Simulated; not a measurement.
# Angle-resolved view of trilayer Nb2CS2, part 2 of 4

How far below the vacuum do the levels of trilayer Nb2CS2 lie, and where along the normal do they sit?

DFT, PBEsol, plane-wave PAW, default files, scalar-relativistic.

So far, work function, upper face (eV): step 3 (relaxation) 5.87.

### Step 4. Layer-resolved bands, DOS and potential

The main run: bands along the zone's path, each state's share in the top and middle regions, the DOS and the planar potential.

input.yaml

```yaml
crystal:
  lattice:
    - [3.269, 0.0, 0.0]
    - [-1.6345, 2.831037045, 0.0]
    - [0.0, 0.0, 37.786302]
  atoms:
    - { symbol: S, position: [0.6666666667, 0.3333333333, 0.7904193144] }
    - { symbol: Nb, position: [0.3333333333, 0.6666666667, 0.7475167629] }
    - { symbol: C, position: [0.0, 0.0, 0.7166465156] }
    - { symbol: Nb, position: [0.6666666667, 0.3333333333, 0.6856865936] }
    - { symbol: S, position: [0.3333333333, 0.6666666667, 0.6430136264] }
    - { symbol: S, position: [0.6666666667, 0.3333333333, 0.5735055268] }
    - { symbol: Nb, position: [0.3333333333, 0.6666666667, 0.5309809983] }
    - { symbol: C, position: [0.0, 0.0, 0.5] }
    - { symbol: Nb, position: [0.6666666667, 0.3333333333, 0.4690190017] }
    - { symbol: S, position: [0.3333333333, 0.6666666667, 0.4264944732] }
    - { symbol: S, position: [0.6666666667, 0.3333333333, 0.3569863736] }
    - { symbol: Nb, position: [0.3333333333, 0.6666666667, 0.3143134064] }
    - { symbol: C, position: [0.0, 0.0, 0.2833534844] }
    - { symbol: Nb, position: [0.6666666667, 0.3333333333, 0.2524832371] }
    - { symbol: S, position: [0.3333333333, 0.6666666667, 0.2095806856] }
kpoints:
  mp_grid: { grid: [12, 12, 1] }
scf:
  occupations: { method: fermi_dirac, width: 0.02 }
  n_extra_bands: 13
hamiltonian:
  xc: pbesol
  pseudopotentials: { kind: paw }
output:
  forces: true
  write_potential: true
  volumetric_format: []
  dos:
    projected: true
    de: 0.05
    e_range: [-30, 12]
    method: { smearing: { sigma: 0.12, scheme: gaussian } }
  eigenstates:
    kpoints:
      - [0.33333333, 0.33333333, 0.0]
      - [0.3125, 0.3125, 0.0]
      - [0.29166667, 0.29166667, 0.0]
      - [0.27083333, 0.27083333, 0.0]
      - [0.25, 0.25, 0.0]
      - [0.22916667, 0.22916667, 0.0]
      # [... 30 more points ...]
      - [0.375, 0.25, 0.0]
      - [0.35416667, 0.29166667, 0.0]
    e_range: [-8.0, 6.0]
    unfold:
      supercell_matrix: [[1, 0, 0], [0, 1, 0], [0, 0, 1]]
      layers:
        axis: 3
        edges: [0.103722, 0.267918, 0.441661, 0.558339, 0.732081, 0.896277]
```

Run with:

```sh
dft run input.yaml --threads 4 --pin off --max-ram 14336MiB --backend cpu --events-out ev --progress --plain --runs-dir out
```

Numbers of over 12 decimals in the logs are rounded to 6 here.

What it wrote:

```text
[...]
Crystal: 15 atoms, lattice volume = 349.699 Å³
Basis set: ecut = 420 eV, 6955 PW (Γ), exchange–correlation on 48×48×512 points (8 copies of the dense FFT grid, shifted against one another)
Bands: 76, of which v1, the nominal top of the filled ones, is band 63 counted from 1 (62 counted from 0)
Symmetry: 12 space group operations
[...]
k-points: 19 of 144
[...]
SCF iter   1: F=—  HF=-33036.674312 eV  |F-HF|=—  |Δ(HF+E_count)|=         —  Δρ=5.17e-3  dr2=4.33e-1  ethr=1.77e-3  ⟨swp⟩=8.9  Hψ=7200  notcnv=0  defer=7
[...]
SCF iter   8: F=-33036.651642 eV  HF=-33036.651642 eV  |F-HF|=9.57e-9  |Δ(HF+E_count)|=   1.89e-8  Δρ=2.26e-6  dr2=2.60e-8  ethr=7.94e-11  ⟨swp⟩=18.8  Hψ=12743  notcnv=0
SCF 1 converged in 8 iterations: F = -33036.651642 eV  dr2 = 2.60e-8
[...]
SCF converged after 8 iterations
Free energy (F): -33036.651642 eV
[...]
Internal energy: -33036.643718 eV  (E = F + TS)
E sigma→0 (E₀):  -33036.647680 eV
Entropy (-TS):   -0.007924 eV (-0.528 meV/atom)
Fermi energy:    6.538175 eV
[...]
--- Forces (eV/Å), atoms counted from 1 ---
  atom   1  S      0.00000000    -0.00000000     0.01626494
  atom   2  Nb     0.00000000     0.00000000     0.27429606
  atom   3  C      0.00000000    -0.00000000     0.03623602
  atom   4  Nb     0.00000000    -0.00000000    -0.09162808
  atom   5  S     -0.00000000     0.00000000     0.00957486
  atom   6  S      0.00000000    -0.00000000     0.05045237
  atom   7  Nb     0.00000000     0.00000000    -0.00783674
  atom   8  C      0.00000000     0.00000000     0.00000000
  atom   9  Nb     0.00000000    -0.00000000     0.00783674
  atom  10  S     -0.00000000     0.00000000    -0.05045237
  atom  11  S      0.00000000    -0.00000000    -0.00957486
  atom  12  Nb     0.00000000     0.00000000     0.09162808
  atom  13  C     -0.00000000     0.00000000    -0.03623602
  atom  14  Nb     0.00000000    -0.00000000    -0.27429606
  atom  15  S     -0.00000000     0.00000000    -0.01626494
  max |Σ_I F_I| component: 6.94e-17 eV/Å
--- Band table (eV; the first three rows and the last of 19) ---
  k-point 0: bands = [... 59 lower, 5.7171, 6.3616, 6.4016, 6.4016, 6.4928, 6.4928, 6.5688, 6.5688, ... 9 higher]
  k-point 1: bands = [... 59 lower, 5.7165, 6.0666, 6.0949, 6.1715, 6.6653, 6.7428, 6.8309, 6.9014, ... 9 higher]
  k-point 2: bands = [... 59 lower, 5.3764, 5.4849, 5.5889, 5.7376, 6.8879, 6.9452, 7.0331, 7.2297, ... 9 higher]
  k-point 18: bands = [... 59 lower, 3.8080, 7.0830, 7.2665, 7.3551, 7.3551, 7.3584, 7.3584, 7.4079, ... 9 higher]
```

Elapsed: 21 s, on 4 threads of Arm Neoverse V2, shared host; peak memory 1.3 GiB.

This step gave:

```yaml
free_energy: -33036.6516 eV
energy_at_zero_smearing: -33036.6477 eV
smearing_term_ts: 0.007924 eV
fermi_energy: 6.538 eV
zero_of_energy: Fermi level
share_of_occupied_states_in_no_projected_shell: 0.0082 of the occupied states in the window
dos_at_the_fermi_level: 5.099 states/eV/cell
work_function_upper_face: 5.641 eV
work_function_lower_face: 5.641 eV
```

A(k,E), total over k along the path and E. Zero: Fermi level.

Values in eV⁻¹, 12 rows by 16 columns, each cell a mean:
```
1.9 3.0 2.6 3.9 5.3 6.4 6.5 6.5 5.3 4.8 6.6 6.8 6.2 6.6 5.9 1.6
7.3 2.0 0.6 0.5 1.9 3.5 2.1 2.8 4.5 5.1 3.1 0.7 0.5 0.4 1.5 7.3
1.7 5.1 5.6 4.6 3.7 5.0 8.7 7.0 2.9 0.9 0.4 0.3 0.3 0.3 1.9 2.0
0.3 0.4 1.2 2.5 4.0 5.3 7.9 7.0 4.6 1.7 0.8 1.1 1.5 2.8 1.8 0.3
0.3 0.4 1.3 3.5 6.2 7.8 4.4 6.1 7.6 8.7 7.8 6.0 5.2 2.6 0.6 0.3
3.8 4.1 5.8 7.0 6.9 5.9 6.1 5.9 6.6 6.2 6.0 7.0 7.3 6.8 4.6 3.8
7.9 8.2 6.5 4.4 4.8 3.7 1.8 2.5 4.1 3.3 3.3 2.7 2.3 3.8 7.2 7.8
6.6 7.3 7.4 6.9 4.3 2.2 2.5 2.3 3.1 6.7 7.1 8.0 8.5 9.4 9.1 6.7
9.4 7.3 7.2 6.8 4.5 5.5 6.4 6.1 4.8 4.9 6.8 6.1 5.2 4.3 5.2 9.2
4.1 4.5 3.9 3.4 4.2 1.9 0.6 0.9 2.9 3.9 3.4 1.9 2.2 2.5 4.0 4.1
0.3 0.3 0.3 0.3 0.8 2.5 3.0 2.9 1.8 0.5 0.6 2.9 3.2 3.2 1.5 0.3
0.1 0.1 0.1 0.1 0.1 0.2 0.3 0.3 0.1 0.1 0.1 0.2 0.4 0.3 0.2 0.1
```
Columns: k along the path (Å⁻¹) from 0 to 3.03; rows upwards: E (eV) from -7.7 to 2.01.

A(k,E), top over k along the path and E. Zero: Fermi level.

Values in eV⁻¹, 12 rows by 16 columns, each cell a mean:
```
0.25 0.42 0.41 0.60 0.74 0.90 0.94 0.93 0.74 0.67 0.92 0.94 0.86 0.90 0.78 0.20
0.95 0.25 0.08 0.07 0.28 0.46 0.24 0.34 0.63 0.74 0.44 0.10 0.07 0.06 0.21 0.95
0.21 0.67 0.76 0.62 0.51 0.68 1.17 0.94 0.42 0.13 0.05 0.04 0.04 0.04 0.24 0.25
0.03 0.05 0.15 0.35 0.55 0.72 1.02 0.93 0.60 0.20 0.11 0.14 0.20 0.38 0.24 0.04
0.04 0.05 0.12 0.50 0.97 1.16 0.69 0.92 1.17 1.35 1.22 0.85 0.68 0.26 0.06 0.04
0.18 0.50 0.96 1.12 1.08 0.87 1.01 0.93 0.97 0.91 0.81 1.09 1.19 1.25 0.69 0.18
1.99 1.64 1.09 0.64 0.64 0.65 0.35 0.46 0.67 0.48 0.48 0.31 0.23 0.41 1.16 1.95
0.51 0.71 0.79 0.87 0.50 0.21 0.28 0.23 0.33 0.87 0.99 1.10 1.22 1.35 1.20 0.55
1.26 1.02 1.06 0.89 0.47 0.56 0.62 0.61 0.49 0.55 0.81 0.79 0.60 0.45 0.61 1.22
0.33 0.39 0.31 0.29 0.54 0.24 0.07 0.11 0.38 0.44 0.34 0.19 0.28 0.32 0.44 0.35
0.03 0.04 0.03 0.03 0.07 0.30 0.39 0.38 0.20 0.05 0.07 0.31 0.35 0.34 0.15 0.03
0.01 0.01 0.01 0.01 0.01 0.02 0.04 0.03 0.02 0.01 0.01 0.02 0.04 0.03 0.02 0.01
```
Columns: k along the path (Å⁻¹) from 0 to 3.03; rows upwards: E (eV) from -7.7 to 2.01.

A(k,E), middle over k along the path and E. Zero: Fermi level.

Ten even steps from '0' (0.02 eV⁻¹) to '9' (3.26 eV⁻¹), each cell a mean:
```
024222445663235544444666887300
131000023347875333358533213741
920000001221012223540000000159
465310000123223343100000000023
013455322223442100000000000120
000122455443333100000000001200
000000111225983321000000021000
000000001255236444322122210000
000001123442223334444332210000
001122344445654543334333211100
432223323332113223321222332234
122332232211111121121000023221
555432122320001222112333333555
543455553111112123334666665345
235555444433333456777666667842
444345532357876423453222221244
853355443221001233212211112248
123321233200000122331000000221
000000001222222221003200013100
000000000022222100000133320000
000000000000000000000000000000
000000000000000000000000000000
```
Columns: k along the path (Å⁻¹) from 0 to 3.03; rows upwards: E (eV) from -7.7 to 2.01.

Peaks of A(k,E) at the labelled points: for each region the eleven nearest the zero at most, each over 6 % of that point's highest, and the highest may be left out; weight and spread sum the levels within three half widths or 0.3 eV, so near peaks share levels. Peaks of the spectral function, the first 40 of 81 rows:

```
point  weight on  E (eV)  A (1/eV)  weight near the peak  rms spread of levels (eV)
    K      total   -5.28     20.82                     8                      0.065
    K      total   -4.84     10.35                     5                      0.157
    K      total   -4.74     9.647                     4                      0.076
    K      total   -3.96      13.9                     5                      0.119
    K      total   -3.64     11.41                     5                      0.136
    K      total   -3.36     10.38                     6                      0.169
    K      total   -3.24     9.975                     4                      0.074
    K      total   -2.74     13.11                     4                      0.016
    K      total    0.84     21.04                     9                      0.111
    K        top   -5.28     1.549                 0.483                      0.039
    K        top   -4.84     3.026                 0.958                       0.04
    K        top   -3.64     1.582                 1.123                      0.133
    K        top   -3.34     3.626                 1.764                      0.089
    K        top   -3.24     3.908                 1.715                      0.074
    K        top    0.82     2.849                 1.154                      0.097
    K     middle   -5.28     5.259                 1.852                      0.052
    K     middle    -4.7     1.694                 0.494                      0.047
    K     middle   -3.96     3.124                 1.169                      0.123
    K     middle   -3.62     2.925                   0.9                      0.034
    K     middle   -2.74     2.816                 0.884                      0.016
    K     middle    0.56      1.71                 0.438                      0.107
    K     middle    0.88     6.191                 2.125                      0.043
    Γ      total   -4.74     18.61                     6                       0.02
    Γ      total   -4.36     4.526                     1                          0
    Γ      total   -3.76     3.657                     1                          0
    Γ      total      -3     3.746                     1                          0
    Γ      total    -2.1     18.68                     7                      0.103
    Γ      total   -1.56     4.489                     1                          0
    Γ      total   -0.86      21.9                     7                      0.022
    Γ      total   -0.04     16.34                     8                      0.103
    Γ      total    0.38     5.188                     2                      0.117
    Γ      total    1.52     19.12                     6                       0.01
    Γ        top   -4.76     1.823                 0.561                      0.002
    Γ        top   -4.36     0.411                 0.087                          0
    Γ        top   -3.76     0.607                 0.172                          0
    Γ        top      -3     0.804                 0.225                          0
    Γ        top   -2.36     1.063                 1.167                      0.115
    Γ        top    -2.1     3.041                 1.167                      0.115
    Γ        top   -1.56     0.704                  0.16                          0
    Γ        top   -0.86     2.838                 0.876                      0.013
```

The DOS has structure finer than the step of the table below, so its rows give means over 1 eV, whole bins alone (the curve runs from -15.9 to 1.77 eV). Peaks (eV: height): total -12.3: 13.8, -4.4: 20.9, -2.5: 14.5, 1.7: 14.2; S 3p -5.2: 6.42, -4.4: 5.31, -2.2: 8.47, 0.1: 1.90; Nb 4d -4.4: 8.56, -2.5: 4.61, 1.0: 3.84, 1.7: 11.5; C 2p -4.4: 6.18; S 3s -12.3: 10.7.

* holds the states left over by the projection beside any projected weight of its own. Table of DOS by E, zero at the Fermi level; means over each step; 7 of 8 lines; values in states/eV/cell:

```
E (eV)    total    S 3p   Nb 4d     C 2p     S 3s     C 2s   Nb 5s
   -15        0       0       0        0        0        0  3.4e-6
   -14    0.899  0.0136  0.0172  0.00298    0.549   0.0157   0.293
   -13     6.07   0.146   0.600   0.0246     4.33   0.0663   0.835
   -12     5.03  0.0777   0.818  0.00805     3.89   0.0425   0.145
   -11     5.99  0.0325    1.37   0.0109    0.550     3.27   0.537
   -10  0.00561  3.2e-5  1.0e-3        0  0.00100  0.00322  1.3e-4
    -9        0       0       0        0        0        0       0
    -8        0       0       0        0        0        0       0
    -7    0.569   0.144   0.216    0.128  0.00981  0.00155  0.0643
    -6     5.12    1.23    1.85     1.34    0.154   0.0180   0.454
    -5     11.5    4.27    3.95     2.48    0.171   0.0348   0.425
    -4     14.2    4.39    5.55     3.57    0.183   0.0570  0.0874
    -3     10.3    5.71    3.44    0.588    0.262   0.0648  0.0764
    -2     11.0    6.60    3.12    0.598    0.275    0.101   0.100
    -1     5.48    2.49    2.23    0.542   0.0448   0.0170  0.0271
     0     4.25    1.43    2.34    0.347   0.0175   0.0114  0.0158
     1     4.48   0.843    3.21    0.266   0.0251   0.0148  0.0270
```

Sums over each group's atoms; a table of it gives point samples, which can step over narrow peaks. The DOS of the group by E, zero at the Fermi level; 7 of 16 lines; values in states/eV:

```
E (eV)  other layers: S 3p  other layers: Nb 4d  middle: Nb 4d  other layers: S 3s  layer 1: S 3p  layer 2: Nb 4d  layer 3: C 2p
 -14.5                   0                    0              0              1.5e-4              0               0              0
 -14.0             0.00771              0.00469        0.00438               0.460         2.3e-4          2.0e-4         4.9e-4
 -13.5              0.0522               0.0418         0.0360                1.48        0.00521         0.00528        0.00401
 -13.0               0.134                0.209          0.148                3.35         0.0203          0.0513        0.00979
 -12.5               0.193                0.976          0.615                7.55         0.0370           0.335        0.00882
 -12.0              0.0262                0.201          0.129                1.63        0.00591          0.0946         8.5e-4
 -11.5             0.00125              0.00950        0.00288              0.0104         1.1e-4         0.00322         7.2e-5
 -11.0              0.0479                 1.33          0.887               0.770        0.00810           0.442        0.00723
 -10.5             0.00171               0.0322         0.0413              0.0501         1.8e-4          0.0106         6.6e-5
 -10.0                   0                    0              0                   0              0               0              0
  -9.5                   0                    0              0                   0              0               0              0
  -9.0                   0                    0              0                   0              0               0              0
  -8.5                   0                    0              0                   0              0               0              0
  -8.0                   0                    0              0                   0              0               0              0
  -7.5                   0                    0              0                   0              0               0              0
  -7.0              0.0195               0.0137         0.0125              8.2e-4        0.00201         0.00408        0.00505
  -6.5               0.607                0.593          0.334              0.0489         0.0921           0.187          0.239
  -6.0                1.12                 1.02          0.668               0.146          0.130           0.317          0.479
  -5.5                2.11                 1.18          0.855               0.164          0.289           0.378          0.580
  -5.0                3.50                 1.68           1.12               0.158          0.531           0.565          0.719
  -4.5                3.93                 4.06           2.31               0.168           1.09            1.41           1.93
  -4.0                3.53                 2.50           1.83               0.129          0.654           0.900           1.15
  -3.5                3.47                 1.83           1.30               0.149          0.907           0.648          0.354
  -3.0                4.01                 1.54          0.948               0.214          0.975           0.447          0.170
  -2.5                6.67                 2.16           1.46               0.317           1.28           0.661          0.187
  -2.0                5.97                 1.59           1.00               0.254           1.33           0.558          0.220
  -1.5                2.94                0.973          0.691              0.0699          0.602           0.331          0.180
  -1.0                2.20                 1.12          0.694              0.0416          0.440           0.379          0.199
  -0.5                1.44                 1.24          0.857              0.0348          0.279           0.409          0.145
   0.0                1.33                 1.21          0.737              0.0112          0.282           0.383          0.151
   0.5               0.832                 1.23          0.820              0.0117          0.168           0.410         0.0685
   1.0               0.851                 1.88           1.20              0.0217          0.182           0.628          0.110
   1.5               0.574                 3.55           2.13              0.0817          0.128            1.20          0.186
```

This run's widths, added to any smearing of the DOS itself: Gaussian 0.6 eV, Lorentzian 0.2 eV plus 0.03 an eV of depth. The intensity by binding energy, zero at the Fermi level; values in % of the maximum within 13 eV:

```
binding energy (eV)  21.2 eV  60 eV  1486.7 eV  5414.7 eV  9251.7 eV
               -1.0     1.57   1.62       1.75      0.709      0.496
               -0.5     3.77   3.47       4.00       1.49      0.973
                0.0     15.5   12.7       15.9       5.56       3.41
                0.5     30.9   26.1       31.9       11.2       6.86
                1.0     36.4   36.2       38.6       13.8       8.63
                1.5     41.1   47.9       47.0       17.6       11.6
                2.0     57.2   72.1       69.4       27.1       18.5
                2.5     66.2   80.3       80.1       31.4       21.4
                3.0     60.0   69.6       69.3       26.8       18.1
                3.5     66.7   70.8       67.9       25.4       16.6
                4.0     89.3   89.4       80.5       29.5       19.1
                4.5     96.9   97.5       84.9       31.6       20.8
                5.0     69.5   72.0       65.4       26.2       18.6
                5.5     49.6   50.9       48.5       21.1       16.1
                6.0     33.6   32.9       32.2       15.0       12.0
                6.5     18.6   18.0       18.1       8.59       7.00
                7.0     7.11   7.23       7.44       3.67       3.03
                7.5     2.96   3.45       3.66       2.01       1.71
                8.0     1.87   2.55       2.84       1.75       1.55
                8.5     1.45   2.38       2.77       1.88       1.72
                9.0     1.31   2.66       3.17       2.31       2.15
                9.5     1.49   3.66       4.34       3.26       3.07
               10.0     2.63   7.22       8.02       5.91       5.53
               10.5     7.99   21.9       22.2       15.4       14.2
               11.0     13.7   41.6       41.3       29.0       26.9
               11.5        -   30.6       38.1       31.6       30.5
               12.0        -   35.5       66.9       64.9       64.4
               12.5        -   48.0       99.6       99.6       99.6
               13.0        -   33.8       72.4       74.7       75.6
               13.5        -   17.8       39.0       41.4       42.5
               14.0        -   7.99       18.1       19.5       20.2
               14.5        -   3.63       7.90       8.30       8.52
               15.0        -   2.06       4.13       4.19       4.25
               15.5        -   1.39       2.65       2.62       2.64
```

(Continued in part 3 of 4.)

[Logs are printed without paths, hosts, clocks, repeated set-up lines and the standing remarks that a program may print on its own settings, such as how far it seeks lower states.]

[Hosts, paths, dates, database ids (printed as entryN), source tags and the programs' standing remarks are cut or masked in the printed files.]

[Maps of the electrostatic potential energy from the program leave out the sawtooth potential of an applied field or a dipole correction, so their vacuum need not be flat; work functions include it.]
